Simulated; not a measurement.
# ESR parameters of VMoO5, part 2 of 2

Aim: the g tensor that the resonance of VMoO5 should show, with the hyperfine coupling at the magnetic ion.

PBE+U V 3 eV.

So far. Step 2 (Spin density and spin-orbit coupling): The pass rescales the exchange-correlation response across the spin axis so that a rigid rotation costs nothing. Here the factor is 1.23, far enough from one to make the direction energies doubtful; g depends on them less.

In doubt: where a d or f shell is part filled, a hybrid can land on a higher state (in some of the runs), so the values of those runs are not to be relied on.

## Step 3: Levels and settings side by side

No level is known beforehand to be right for these quantities, so the functional, U, numerical settings, the datasets and the positions are varied. All functionals run on PAW datasets made for PBE. Left out: LDA, where the moment isn't a whole number.

Times are on 4 threads of Arm Neoverse V2, shared host.

```csv
run,mesh,time,moment (μB),g₁,g₂,g₃,A_iso ⁵¹V (MHz),A_iso ⁹⁵Mo (MHz)
PBE+U V 3 eV,3×3×4,73 s,1.00,1.9234,1.9615,1.9615,-197.8,10.7
PBE,3×3×4,68 s,1.00,1.9215,1.9618,1.9618,-168.1,11.6
PBE+U V 2 eV,3×3×4,70 s,1.00,1.9230,1.9627,1.9627,-189.4,10.6
PBE+U V 4 eV,3×3×4,69 s,1.00,1.9233,1.9596,1.9596,-205.5,11.1
r2SCAN,3×3×4,39 s,1.00,-,-,-,-182.8,12.5
"PBE+U V 3 eV, relaxed positions",3×3×4,69 s,1.00,1.9214,1.9677,1.9677,-209.8,9.1
"PBE+U V 3 eV, coarser mesh",2×2×3,64 s,1.00,1.9234,1.9615,1.9615,-196.9,11.7
"PBE+U V 3 eV, finer mesh",3×3×5,70 s,1.00,1.9234,1.9616,1.9616,-197.8,10.7
"PBE+U V 3 eV, 50 % more empty bands",3×3×4,75 s,1.00,1.9233,1.9615,1.9615,-197.8,10.7
"PBE+U V 3 eV, cutoff 750 eV",3×3×4,90 s,1.00,1.9234,1.9616,1.9616,-197.5,10.6
"PBE+U V 3 eV, cutoff 350 eV",3×3×4,66 s,1.00,1.9239,1.9618,1.9618,-198.1,10.7
"PBE+U V 3 eV, smearing 0.05 eV",3×3×4,69 s,1.00,1.9234,1.9615,1.9615,-197.8,10.7
PBEsol+U V 3 eV,3×3×4,68 s,1.00,1.9179,1.9584,1.9584,-188.9,11.3
"PBE+U V 3 eV, JTH datasets",3×3×4,1.9 min,1.00,1.9235,1.9620,1.9620,-194.4,11.1
HSE06,2×2×3,67 s,1.00,-,-,-,-240.9,9.7
```

## Step 4: What goes wrong with a bad setting

One setting is now spoilt on purpose, to see whether the program objects and how far the results move.

The input, input.yaml:

```yaml
crystal:
  lattice:
    - [6.6078, 0.0, 0.0]
    - [0.0, 6.6078, 0.0]
    - [0.0, 0.0, 4.2646]
  atoms:
    - { symbol: Mo, position: [0.0, 0.0, 0.5] }
    - { symbol: Mo, position: [0.5, 0.5, 0.5] }
    - { symbol: V, position: [0.0, 0.5, 0.1605], spin: 1.0 }
    - { symbol: V, position: [0.5, 0.0, 0.8395], spin: 1.0 }
    - { symbol: O, position: [0.7877, 0.9534, 0.7403] }
    - { symbol: O, position: [0.4534, 0.7123, 0.7403] }
    - { symbol: O, position: [0.2123, 0.0466, 0.7403] }
    - { symbol: O, position: [0.5466, 0.2877, 0.7403] }
    - { symbol: O, position: [0.7123, 0.5466, 0.2597] }
    - { symbol: O, position: [0.0466, 0.7877, 0.2597] }
    - { symbol: O, position: [0.2877, 0.4534, 0.2597] }
    - { symbol: O, position: [0.9534, 0.2123, 0.2597] }
    - { symbol: O, position: [0.0, 0.5, 0.7673] }
    - { symbol: O, position: [0.5, 0.0, 0.2327] }
magnetization:
  spin_polarized: true
kpoints:
  mp_grid: { grid: [3, 3, 4] }
scf:
  lower_state_search: "off"
  occupations: { method: fermi_dirac, width: 0.01 }
hamiltonian:
  xc: pbe
  hubbard: [{ species: V, l: d, u_eff: 3 }]
output:
  efg:
    contact_densities: true
    quadrupole_moments_barn: { Mo: -0.022, V: -0.052, O: -0.02558 }
  forces: true
  eigenstates:
    nscf_kmesh: { grid: [3, 3, 4] }
    top_band: c14
    magnetocrystalline_anisotropy:
      directions: [[1, 0, 0], [0, 1, 0], [0, 0, 1], [1, 1, 0], [1, 0, 1], [0, 1, 1]]
```

Launch:

```sh
$ dft run input.yaml --threads 4 --pin off --max-ram 8192MiB --backend cpu --events-out ev --progress --plain --runs-dir out
```

Numbers of over 12 decimals in the logs are rounded to 6 here.

The program printed:

```text
[...]
Mo: output.efg is read without spin–orbit coupling, which moves field gradients at and beside such atoms by some per cent and up to a factor of two; PAW files take it under magnetization.noncollinear and magnetization.spin_orbit
Engine: dft, aarch64-unknown-linux-gnu
Pseudopotentials: kind: paw
Pseudopotential: Mo, paw, valence charge 14, recommended cutoff 420 eV (normal), Mo.paw
Pseudopotential: V, paw, valence charge 13, recommended cutoff 420 eV (normal), V.paw
Pseudopotential: O, paw, valence charge 6, recommended cutoff 420 eV (normal), O.paw
Functional definition: PBE
  parameter kappa = 0.804
  parameter beta = 0.066725
  exchange = pbe_x(kappa = kappa, mu = beta*pi^2/3)
  correlation = pbe_c(beta = beta)
Crystal: 14 atoms, lattice volume = 186.205 Å³
Basis set: ecut = 420 eV, 3607 PW (Γ), exchange–correlation on 90×90×60 points (8 copies of the dense FFT grid, shifted against one another)
[...]
atom   2  Mo V_zz =    +2.121983   η = 0.0000   by run symmetry: allowed   C_q = -1.1288 MHz
            electrostatic potential = -6345.447178 V   contact ρ = 595300.439401 e/Å³   contact ρ_s (e/Å³): all electrons -0.245991, valence -0.163958
  atom   3  V  V_zz =    +7.344222   η = 0.0000   by run symmetry: allowed   C_q = -9.2343 MHz
            electrostatic potential = -2686.637284 V   contact ρ = 66009.063098 e/Å³   contact ρ_s (e/Å³): all electrons -1.134963, valence +0.665785
  atom   4  V  V_zz =    +7.344222   η = 0.0000   by run symmetry: allowed   C_q = -9.2343 MHz
            electrostatic potential = -2686.637284 V   contact ρ = 66009.063098 e/Å³   contact ρ_s (e/Å³): all electrons -1.134963, valence +0.665785
[...]
--- Band table (eV; the first three rows and the last of 18) ---
[...]
Occupation matrices written to <dir>
Error: eigenstates: no magnetocrystalline anisotropy is made: the bands end 3.6 eV over the Fermi level, and the spin–orbit coupling is known for bands that end 20 eV over it or higher: raise output.eigenstates.top_band. The table stands
[key lines of the parts left out:]
SCF converged after 20 iterations
Magnetization: 2.0000 μB (58.0000 up, 56.0000 down)
Free energy (F): -21410.949757 eV
Fermi energy:    7.241865 eV
```

Elapsed: 15 s, on 4 threads of Arm Neoverse V2, shared host; peak memory 0.84 GiB.

The run ended with the error above. The fault: the empty bands end far under 20 eV over the Fermi level. The fix: ask for empty bands up to 20 eV above the Fermi level.

## Step 5: What came out

```yaml
spin: S = 1/2 on V (as for V⁴⁺ d¹), 5 O at 1.68 to 1.97 Å
g: ⊥ 1.9615, ∥ 1.9234
a_iso_on_v_atom_3: -197.8 MHz (⁵¹V)
a_iso_on_mo_atom_1: 10.7 MHz (⁹⁵Mo)
a_iso_on_o_atom_13: 6.5 MHz (¹⁷O), unsettled: 2.9 to 11.5 over the runs
a_iso_on_o_atom_5: 6.2 MHz (¹⁷O), unsettled: 2.0 to 7.7 over the runs
```

In words: As a paramagnet of local spins, VMoO5 has S = 1/2 on each ion and g = ⊥ 1.9615, ∥ 1.9234 (PBE+U V 3 eV); the run puts the contact coupling on V at -198 MHz. The shift is negative: in a shell less than half full the orbital moment opposes the spin. The mean g shift is -0.054 at U = 0 eV, -0.053 at U = 2 eV, -0.054 at U = 3 eV and -0.055 at U = 4 eV. The changes tried in mesh, the number of bands, cutoff and smearing move g by 0.0005 at most. Over the levels the principal g values move by up to 0.0055. Other datasets (JTH, at their own cutoff of 1800 eV) move it by 0.0005. The hybrid run has a coarser mesh, so its couplings may mix the effects of exchange and sampling. Relaxing the positions moves the mean g by +0.0035. Forces of up to 2.1 eV/Å remain on the given positions, so the site's shape, and with it g and the couplings, may be off. Orbital moments are counted in the atomic spheres alone. The contact coupling of a d ion comes from core polarisation, which the runs underestimate, at times by more than half, by the functional and perhaps by the program's treatment of the core; the orbital part of the hyperfine coupling isn't included. The parallel pattern is a device, not a claim about the crystal's order. In it the couplings also hold the fields sent by neighbouring ions, which cancel in part in other patterns, so they aren't those of a dilute ion.

Not shown: 2 runs that were refused.

[Logs are printed without paths, hosts, clocks, repeated set-up lines and the standing remarks that a program may print on its own settings, such as how far it seeks lower states.]

[Hosts, paths, dates, database ids (printed as entryN), source tags and the programs' standing remarks are cut or masked in the printed files.]

[A later check with an all-electron program, on Mn²⁺ in one crystal, gave about the same coupling, so for Mn the shortfall against experiment is probably not the program's treatment of the core; other ions were not checked so.]
